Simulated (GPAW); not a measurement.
Planning a run of GPAW 26.7.0 on NiO2 (P-3m1). The input:

```python
import json
import numpy as np
from gpaw.mpi import world
from gpaw.hybrids.energy import non_self_consistent_energy
from gpaw.xc.rpa import RPACorrelation

exx = non_self_consistent_energy('full.gpw', 'EXX')
ecut = [123.583, 144.18, 164.777, 185.374, 205.971]
rpa = RPACorrelation('full.gpw', ecut=ecut, nfrequencies=10, skip_gamma=False, txt='rpa.txt')
res = {'exx_terms': exx, 'ec': rpa.calculate()}

if world.rank == 0:
    with open('result.json', 'w') as f:
        json.dump(res, f, default=lambda x: x.tolist())
```

```sh
mpirun -n 4 gpaw python run.py
```

The stored states that it reads are on a 3×3×2 mesh. The structure is trigonal, space group P-3m1 (No. 164). The conventional cell has a = 2.702 Å, b = 2.702 Å, c = 4.459 Å, α = 90.00°, β = 90.00°, γ = 120.00°. Nearest to Ni lie 6 O at 1.81 Å. O has 3 Ni at 1.81 Å nearest. Farther neighbours and most contacts between anions are not listed.

**Question.** Estimate wall time and host memory on 4 MPI ranks of Arm Neoverse V1, shared host.

It took 33 s; on shared hardware allow 17 s to 66 s. Peak host memory was 1.1 GiB.

[Paths, hosts, dates, memory and timing lines, banners, echoed tables and standing remarks are left out of the program output.]

[Logs are printed without paths, hosts, clocks, repeated set-up lines and the standing remarks that a program may print on its own settings, such as how far it seeks lower states.]

[Runs of the session that timed out or met a known fault of the program may be left out.]

[Hosts, paths, dates, database ids (printed as entryN), source tags and the programs' standing remarks are cut or masked in the printed files.]
